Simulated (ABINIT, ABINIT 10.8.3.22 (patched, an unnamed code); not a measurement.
## NaMgF3 (Pm-3m): one start, several treatments of the self-energy

How much does the gap of NaMgF3 (Pm-3m) depend on the approximation to the self-energy?

Program: ABINIT 10.8.3.22 (patched build). Level of theory: LDA and many-body steps on it, plane waves. Results are calculated unless marked as measured.

## (1) Starting point

The structure is cubic, space group Pm-3m (No. 221). The conventional cell has a = 3.951 Å, b = 3.951 Å, c = 3.951 Å, α = 90.00°, β = 90.00°, γ = 90.00°. Nearest to Na lie 12 F at 2.79 Å. Nearest to Mg lie 6 F at 1.98 Å. Nearest to F lie 2 Mg at 1.98 Å and 4 Na at 2.79 Å. Farther neighbours and most contacts between anions are not listed.

The cell and positions are those that the Materials Project relaxed with its own functionals (PBE, PBE+U or r2SCAN), kept fixed.

## (2) Empty states on the mesh, 2×2×2 mesh, 132 bands

This step: ABINIT 10.8.3.22 (patched build); DFT, LDA, plane waves, norm-conserving pseudopotentials.

The sums over transitions need many empty states on a uniform mesh; this step solves for them.

The input, run.abi:

```
acell 3*1.0 Angstrom
rprim 
  3.950839000000 0.000000000000 0.000000000000
  0.000000000000 3.950839000000 0.000000000000
  0.000000000000 0.000000000000 3.950839000000
ntypat 3
znucl 11 12 9
natom 5
typat 1 2 3 3 3
xred 
  0.000000000000 0.000000000000 0.000000000000
  0.500000000000 0.500000000000 0.500000000000
  0.500000000000 0.500000000000 0.000000000000
  0.500000000000 0.000000000000 0.500000000000
  0.000000000000 0.500000000000 0.500000000000
pp_dirpath "pseudos"
pseudos "Na.upf, Mg.upf, F.upf"
ecut 38
ngkpt 2 2 2
nshiftk 1
shiftk 0 0 0
kptopt 1
chksymbreak 0
iscf -2
irdden 1
istwfk *1
nband 132
nbdbuf 12
tolwfr 1e-09
nstep 60
prtvol 0
indata_prefix "in"
outdata_prefix "out"
tmpdata_prefix "tmp"
```

Run with:

```console
abinit run.abi > log
```

Numbers of over 12 decimals in the logs are rounded to 6 here.

Log:

```text
.Version 10.8.3.22 of ABINIT. v10.8.2 released Aug 2026.

 Symmetries : space group Pm -3 m (#221); Bravais cP (primitive cubic)
[... echo of the input left out ...]
== DATASET  1 ==================================================================
-   mpi_nproc: 1, omp_nthreads: -1 (-1 if OMP is not activated)

--- !DatasetInfo
iteration_state: {dtset: 1, }
dimensions: {natom: 5, nkpt: 4, mband: 132, nsppol: 1, nspinor: 1, nspden: 1, mpw: 4700, }
cutoff_energies: {ecut:  38.0, pawecutdg:  -1.0, }
[...]
2.71947    2.71947    2.86449    2.90233    2.90233    2.90233    2.95833    2.95833
   2.95833    2.99764    3.00789    3.00789    3.00789    3.01231    3.01231    3.01231
   3.02216    3.02216    3.03758    3.03758
 prteigrs : prtvol=0 or 1, do not print more k-points.

== END DATASET(S) ==============================================================
================================================================================

 -outvars: echo values of variables after computation  --------
            nband         132
             nkpt           4
          spgroup         221
 [... the other variables as echoed above ...]

 Calculation completed.
```

Wall time 54 s (1 MPI rank of Arm Neoverse V2, shared host); peak memory 0.11 GiB.

This step gave:

```
gap                                                           : 5.650 eV
k of the valence top                                          : 0.5, 0.5, 0.5
k of the conduction bottom                                    : 0, 0, 0
least direct gap                                              : 6.107 eV
k points computed                                             : 4
lowest point of the top converged band, above the valence top : 76.8599 eV
```

On this mesh the gap is 5.650 eV.

The density comes from a self-consistent run that is not shown.

## (3) Screening, 2×2×2 mesh, 60 bands, screening to 114.3 eV

The RPA dielectric matrix is built and inverted for each q.

This step: RPA screening on LDA, plane waves, norm-conserving pseudopotentials.

run.abi, as its differences from that of step 2:

```diff
@@ -23,10 +23,11 @@
 chksymbreak 0
-iscf -2
-irdden 1
 istwfk *1
-nband 132
-nbdbuf 12
-tolwfr 1e-09
-nstep 60
-prtvol 0
+occopt 1
+irdwfk 1
+optdriver 3
+nband 60
+ecuteps 4.2
+inclvkb 2
+awtr 1
+symchi 1
 indata_prefix "in"
```

Run with:

```console
abinit run.abi > log
```

Log:

```text
.Version 10.8.3.22 of ABINIT. v10.8.2 released Aug 2026.

 Symmetries : space group Pm -3 m (#221); Bravais cP (primitive cubic)
[... echo of the input left out ...]
== DATASET  1 ==================================================================
-   mpi_nproc: 1, omp_nthreads: -1 (-1 if OMP is not activated)

--- !DatasetInfo
iteration_state: {dtset: 1, }
dimensions: {natom: 5, nkpt: 4, mband: 60, nsppol: 1, nspinor: 1, nspden: 1, mpw: 4700, }
cutoff_energies: {ecut:  38.0, pawecutdg:  -1.0, }
electrons: {nelect:   4.00000000E+01, charge:   0.00000000E+00, occopt:   1.00000000E+00, tsmear:   1.00000000E-02, }

 SCREENING: Calculation of the susceptibility and dielectric matrices

 Based on a program developped by R.W. Godby, V. Olevano, G. Onida, and L. Reining.
 Incorporated in ABINIT by V. Olevano, G.-M. Rignanese, and M. Torrent.
.Using double precision arithmetic ; gwpc =  8

[... cell and pseudopotentials left out ...]
--------------------------------------------------------------------------------

 ==== K-mesh for the wavefunctions ====
 Number of points in the irreducible wedge :     4
[... list of points left out ...]
 Together with 48 symmetry operations and time-reversal symmetry
 yields     8 points in the full Brillouin Zone.

 ==== Q-mesh for the screening function ====
 Number of points in the irreducible wedge :     4
[... list of points left out ...]
 Together with 48 symmetry operations and time-reversal symmetry
 yields     8 points in the full Brillouin Zone.

 setmesh: FFT mesh size selected  =    27x   27x   27
          total number of points  =        19683

 vcoul_init : cutoff-mode = AUXILIARY_FUNCTION
 q-points for optical limit:   1
     1)      0.000010    0.000020    0.000030

- screening: taking advantage of time-reversal symmetry
- Maximum band index for partially occupied states nbvw = 20
- Remaining bands to be divided among processors   nbcw = 40
- Number of bands treated by each node ~40

 Number of electrons calculated from density =   40.0000; Expected =   40.0000
 average of density, n =  0.096116
 r_s =    1.3543
 omega_plasma =   29.9057 [eV]

 calculating chi0 at frequencies [eV] :
  1    0.000000E+00    0.000000E+00
  2    0.000000E+00    2.990565E+01

--------------------------------------------------------------------------------
  q-point number  1        q = ( 0.000000, 0.000000, 0.000000) [r.l.u.]
--------------------------------------------------------------------------------
[... chi0 elements left out ...]
 For q-point:  0.000010 0.000020 0.000030
  dielectric constant =   1.9437
  dielectric constant without local fields =   2.0265

  Average fulfillment of the sum rule on Im[epsilon] for q-point    1 :     26.26  [%]
[... wings left out ...]
  q-point number  2        q = ( 0.500000, 0.000000, 0.000000) [r.l.u.]
--------------------------------------------------------------------------------
[... chi0 elements left out ...]
  Average fulfillment of the sum rule on Im[epsilon] for q-point    2 :     33.29  [%]

 [... 2 further q-points ...]
```

The job ended after 11 s (1 MPI rank; peak memory 0.21 GiB).

This step gave:

| Property | Result |
| --- | --- |
| ε∞ with local fields, on this mesh, along the program's q direction | 1.944 |
| the same without local fields | 2.026 |
| plasma frequency | 29.91 eV |
| plane waves in the screening matrix | 171 |

Local fields lower ε∞ by 4 %. On a Γ-centred mesh this coarse the value itself is usually too large, while a short band sum pulls it down.

## (4) G0W0, Godby-Needs plasmon pole

The self-energy is evaluated for the states that the input lists, and the levels follow from it, in one-shot runs by the linearised quasiparticle equation.

This step: G0W0 on LDA, plane waves, norm-conserving pseudopotentials.

run.abi, as its differences from that of step 3:

```diff
@@ -26,8 +26,17 @@
 irdwfk 1
-optdriver 3
+optdriver 4
 nband 60
+gwcalctyp 0
+ecutsigx 38
+symsigma 1
+nkptgw 2
+kptgw 
+  0.5000000000 0.5000000000 0.5000000000
+  0.0000000000 0.0000000000 0.0000000000
+bdgw 
+  18 24
+  18 22
 ecuteps 4.2
-inclvkb 2
-awtr 1
-symchi 1
+irdscr 1
+ppmodel 1
 indata_prefix "in"
```

Run with:

```console
abinit run.abi > log
```

Log:

```text
.Version 10.8.3.22 of ABINIT. v10.8.2 released Aug 2026.

 Symmetries : space group Pm -3 m (#221); Bravais cP (primitive cubic)
[... echo of the input left out ...]
== DATASET  1 ==================================================================
-   mpi_nproc: 1, omp_nthreads: -1 (-1 if OMP is not activated)

--- !DatasetInfo
iteration_state: {dtset: 1, }
dimensions: {natom: 5, nkpt: 4, mband: 60, nsppol: 1, nspinor: 1, nspden: 1, mpw: 4700, }
cutoff_energies: {ecut:  38.0, pawecutdg:  -1.0, }
electrons: {nelect:   4.00000000E+01, charge:   0.00000000E+00, occopt:   1.00000000E+00, tsmear:   1.00000000E-02, }

 SIGMA: Calculation of the GW corrections

 Based on a program developped by R.W. Godby, V. Olevano, G. Onida, and L. Reining.
 Incorporated in ABINIT by V. Olevano, G.-M. Rignanese, and M. Torrent.
.Using double precision arithmetic ; gwpc =  8

[... cell and pseudopotentials left out ...]
--------------------------------------------------------------------------------

 ==== K-mesh for the wavefunctions ====
 Number of points in the irreducible wedge :     4
[... list of points left out ...]
 Together with 48 symmetry operations and time-reversal symmetry
 yields     8 points in the full Brillouin Zone.

 ==== Q-mesh for screening function ====
 Number of points in the irreducible wedge :     4
[... list of points left out ...]
 Together with 48 symmetry operations and time-reversal symmetry
 yields     8 points in the full Brillouin Zone.

 vcoul_init : cutoff-mode = AUXILIARY_FUNCTION
 q-points for optical limit:   1
     1)      0.000010    0.000020    0.000030
 setmesh: FFT mesh size selected  =    45x   45x   45
          total number of points  =        91125

 Number of electrons calculated from density =   40.0000; Expected =   40.0000
 average of density, n =  0.096116
 r_s =    1.3543
 omega_plasma =   29.9057 [eV]

 === KS Band Gaps ===
  >>>> For spin  1
   Minimum direct gap =   6.1069 [eV], located at k-point      :   0.0000  0.0000  0.0000
   Fundamental gap    =   5.6505 [eV], Top of valence bands at :   0.5000  0.5000  0.5000
                                       Bottom of conduction at :   0.0000  0.0000  0.0000
 SIGMA fundamental parameters:
 PLASMON POLE MODEL  1
 number of plane-waves for SigmaX                 4697
 number of plane-waves for SigmaC and W            171
 number of plane-waves for wavefunctions          4697
 number of bands                                    60
 number of independent spin polarizations            1
 number of spinorial components                      1
 number of k-points in IBZ                           4
 number of q-points in IBZ                           4
 number of symmetry operations                      48
 number of k-points in BZ                            8
 number of q-points in BZ                            8
 number of frequencies for dSigma/dE                 9
 frequency step for dSigma/dE [eV]                0.25
 number of omega for Sigma on real axis              0
 max omega for Sigma on real axis  [eV]           0.00
 zcut for avoiding poles [eV]                     0.10

 EPSILON^-1 parameters (SCR file):
 dimension of the eps^-1 matrix on file            171
 dimension of the eps^-1 matrix used               171
 number of plane-waves for wavefunctions          4697
 number of bands                                    60
 number of q-points in IBZ                           4
 number of frequencies                               2
 number of real frequencies                          1
 number of imag frequencies                          1

 matrix elements of self-energy operator (all in [eV])

 Perturbative Calculation

--- !SelfEnergy_ee
iteration_state: {dtset: 1, }
kpoint     : [   0.500,    0.500,    0.500, ]
spin       : 1
KS_gap     :    9.965
QP_gap     :   14.701
Delta_QP_KS:    4.736
data: !SigmaeeData |
     Band     E0 <VxcDFT>   SigX SigC(E0)      Z dSigC/dE  Sig(E)    E-E0       E
       18  -1.120 -22.707 -30.255   4.935   0.821  -0.217 -24.854  -2.147  -3.267
       19  -1.120 -22.707 -30.255   4.935   0.821  -0.217 -24.854  -2.147  -3.267
       20  -1.120 -22.707 -30.255   4.935   0.821  -0.217 -24.854  -2.147  -3.267
       21   8.845  -8.476  -3.052  -2.566   0.906  -0.104  -5.887   2.589  11.434
       22  11.369 -10.675  -4.721  -2.708   0.895  -0.117  -7.770   2.905  14.274
       23  11.369 -10.675  -4.721  -2.708   0.895  -0.117  -7.770   2.905  14.274
[...]
--- !SelfEnergy_ee
iteration_state: {dtset: 1, }
kpoint     : [   0.000,    0.000,    0.000, ]
spin       : 1
KS_gap     :    6.107
QP_gap     :   10.615
Delta_QP_KS:    4.508
data: !SigmaeeData |
     Band     E0 <VxcDFT>   SigX SigC(E0)      Z dSigC/dE  Sig(E)    E-E0       E
[...]
20  -1.576 -22.397 -29.913   4.860   0.823  -0.215 -24.583  -2.186  -3.763
       21   4.530 -10.163  -5.208  -2.377   0.901  -0.110  -7.840   2.322   6.853
       22  11.776 -12.005  -5.502  -2.811   0.897  -0.115  -8.695   3.310  15.086

== END DATASET(S) ==============================================================
================================================================================

 -outvars: echo values of variables after computation  --------
           etotal      0.0000000000E+00
            nband          60
             nkpt           4
          spgroup         221
 [... the other variables as echoed above ...]

 Calculation completed.
```

Run time: 6.5 s. Hardware: 1 MPI rank; peak memory 0.25 GiB.

Numbers from this step:

- G0W0 gap on the points computed: 10.12 eV
- starting gap on the mesh: 5.650 eV
- k of the valence top: 0.5, 0.5, 0.5
- k of the conduction bottom: 0, 0, 0
- Z at the valence top: 0.821
- Z at the conduction bottom: 0.901
- least direct G0W0 gap on the computed points: 10.62 eV

The gap on the mesh goes from 5.65 eV to 10.12 eV, a correction of +4.47 eV.

## (5) G0W0, Engel-Farid plasmon pole

run.abi, as its differences from that of step 4:

```diff
@@ -40,3 +40,3 @@
 irdscr 1
-ppmodel 1
+ppmodel 4
 indata_prefix "in"
```

Run with:

```console
abinit run.abi > log
```

Log:

```text
.Version 10.8.3.22 of ABINIT. v10.8.2 released Aug 2026.

 Symmetries : space group Pm -3 m (#221); Bravais cP (primitive cubic)
[... echo of the input left out ...]
== DATASET  1 ==================================================================
-   mpi_nproc: 1, omp_nthreads: -1 (-1 if OMP is not activated)

--- !DatasetInfo
iteration_state: {dtset: 1, }
dimensions: {natom: 5, nkpt: 4, mband: 60, nsppol: 1, nspinor: 1, nspden: 1, mpw: 4700, }
cutoff_energies: {ecut:  38.0, pawecutdg:  -1.0, }
electrons: {nelect:   4.00000000E+01, charge:   0.00000000E+00, occopt:   1.00000000E+00, tsmear:   1.00000000E-02, }

 SIGMA: Calculation of the GW corrections

 Based on a program developped by R.W. Godby, V. Olevano, G. Onida, and L. Reining.
 Incorporated in ABINIT by V. Olevano, G.-M. Rignanese, and M. Torrent.
.Using double precision arithmetic ; gwpc =  8

[... cell and pseudopotentials left out ...]
--------------------------------------------------------------------------------

 ==== K-mesh for the wavefunctions ====
 Number of points in the irreducible wedge :     4
[... list of points left out ...]
 Together with 48 symmetry operations and time-reversal symmetry
 yields     8 points in the full Brillouin Zone.

 ==== Q-mesh for screening function ====
 Number of points in the irreducible wedge :     4
[... list of points left out ...]
 Together with 48 symmetry operations and time-reversal symmetry
 yields     8 points in the full Brillouin Zone.

 vcoul_init : cutoff-mode = AUXILIARY_FUNCTION
 q-points for optical limit:   1
     1)      0.000010    0.000020    0.000030
 setmesh: FFT mesh size selected  =    45x   45x   45
          total number of points  =        91125

 Number of electrons calculated from density =   40.0000; Expected =   40.0000
[...]
number of omega for Sigma on real axis              0
 max omega for Sigma on real axis  [eV]           0.00
 zcut for avoiding poles [eV]                     0.10

 EPSILON^-1 parameters (SCR file):
 dimension of the eps^-1 matrix on file            171
 dimension of the eps^-1 matrix used               171
 number of plane-waves for wavefunctions          4697
 number of bands                                    60
 number of q-points in IBZ                           4
 number of frequencies                               2
 number of real frequencies                          1
 number of imag frequencies                          1

 matrix elements of self-energy operator (all in [eV])

 Perturbative Calculation

--- !SelfEnergy_ee
iteration_state: {dtset: 1, }
kpoint     : [   0.500,    0.500,    0.500, ]
spin       : 1
KS_gap     :    9.965
QP_gap     :   14.726
Delta_QP_KS:    4.761
data: !SigmaeeData |
     Band     E0 <VxcDFT>   SigX SigC(E0)      Z dSigC/dE  Sig(E)    E-E0       E
       18  -1.120 -22.707 -30.255   4.951   0.841  -0.189 -24.892  -2.186  -3.306
       19  -1.120 -22.707 -30.255   4.951   0.841  -0.189 -24.892  -2.186  -3.306
       20  -1.120 -22.707 -30.255   4.951   0.841  -0.189 -24.892  -2.186  -3.306
[...]
--- !SelfEnergy_ee
iteration_state: {dtset: 1, }
kpoint     : [   0.000,    0.000,    0.000, ]
spin       : 1
KS_gap     :    6.107
QP_gap     :   10.621
Delta_QP_KS:    4.514
data: !SigmaeeData |
     Band     E0 <VxcDFT>   SigX SigC(E0)      Z dSigC/dE  Sig(E)    E-E0       E
[...]
21   4.530 -10.163  -5.208  -2.456   0.913  -0.095  -7.880   2.282   6.813
       22  11.776 -12.005  -5.502  -2.870   0.911  -0.097  -8.694   3.310  15.086

== END DATASET(S) ==============================================================
================================================================================

 -outvars: echo values of variables after computation  --------
           etotal      0.0000000000E+00
            nband          60
             nkpt           4
          spgroup         221
 [... the other variables as echoed above ...]

 Calculation completed.
```

Wall time 4.3 s (1 MPI rank); peak memory 0.25 GiB.

Numbers from this step:

```yaml
g0w0_gap_on_the_points_computed: 10.12 eV
starting_gap_on_the_mesh: 5.650 eV
k_of_the_valence_top: 0.5, 0.5, 0.5
k_of_the_conduction_bottom: 0, 0, 0
z_at_the_valence_top: 0.841
z_at_the_conduction_bottom: 0.913
least_direct_g0w0_gap_on_the_computed_points: 10.62 eV
```

Against G0W0 in ABINIT (2×2×2 mesh, 60 bands, screening to 114.3 eV, Godby-Needs plasmon pole), the gap moves by −0.001 eV.

## (6) G0W0, von der Linden-Horsch plasmon pole

run.abi, as its differences from that of step 5:

```diff
@@ -40,3 +40,3 @@
 irdscr 1
-ppmodel 4
+ppmodel 3
 indata_prefix "in"
```

Run with:

```console
abinit run.abi > log
```

Log:

```text
.Version 10.8.3.22 of ABINIT. v10.8.2 released Aug 2026.

 Symmetries : space group Pm -3 m (#221); Bravais cP (primitive cubic)
[... echo of the input left out ...]
== DATASET  1 ==================================================================
-   mpi_nproc: 1, omp_nthreads: -1 (-1 if OMP is not activated)

--- !DatasetInfo
iteration_state: {dtset: 1, }
dimensions: {natom: 5, nkpt: 4, mband: 60, nsppol: 1, nspinor: 1, nspden: 1, mpw: 4700, }
cutoff_energies: {ecut:  38.0, pawecutdg:  -1.0, }
[...]
Band     E0 <VxcDFT>   SigX SigC(E0)      Z dSigC/dE  Sig(E)    E-E0       E
[...]
21   4.530 -10.163  -5.208  -2.546   0.943  -0.061  -7.892   2.270   6.801
       22  11.776 -12.005  -5.502  -2.931   0.942  -0.062  -8.642   3.363  15.139

== END DATASET(S) ==============================================================
================================================================================

 -outvars: echo values of variables after computation  --------
           etotal      0.0000000000E+00
            nband          60
             nkpt           4
          spgroup         221
 [... the other variables as echoed above ...]

 Calculation completed.
```

The job ended after 4.3 s (1 MPI rank; peak memory 0.25 GiB).

This step gave:

```yaml
g0w0_gap_on_the_points_computed: 10.30 eV
starting_gap_on_the_mesh: 5.650 eV
k_of_the_valence_top: 0.5, 0.5, 0.5
k_of_the_conduction_bottom: 0, 0, 0
least_direct_g0w0_gap_on_the_computed_points: 10.81 eV
```

Against G0W0 in ABINIT (2×2×2 mesh, 60 bands, screening to 114.3 eV, Godby-Needs plasmon pole), the gap moves by +0.182 eV.

(Continued in part 2 of 2.)

[Paths, hosts, dates, memory and timing lines, banners, echoed tables and standing remarks are left out of the program output.]

[Logs are printed without paths, hosts, clocks, repeated set-up lines and the standing remarks that a program may print on its own settings, such as how far it seeks lower states.]

[Runs of the session that timed out or met a known fault of the program may be left out.]

[Hosts, paths, dates, database ids (printed as entryN), source tags and the programs' standing remarks are cut or masked in the printed files.]

[G0W0 gaps are taken among the corrected bands and points alone; a level outside them can change the order at an edge.]

[Where the unnamed code stands beside ABINIT at settings called matched, ABINIT's density can come from a denser mesh and the files from another edition; pairs whose starting gaps differed by over 0.03 eV were left out, so agreement reads better than it is.]
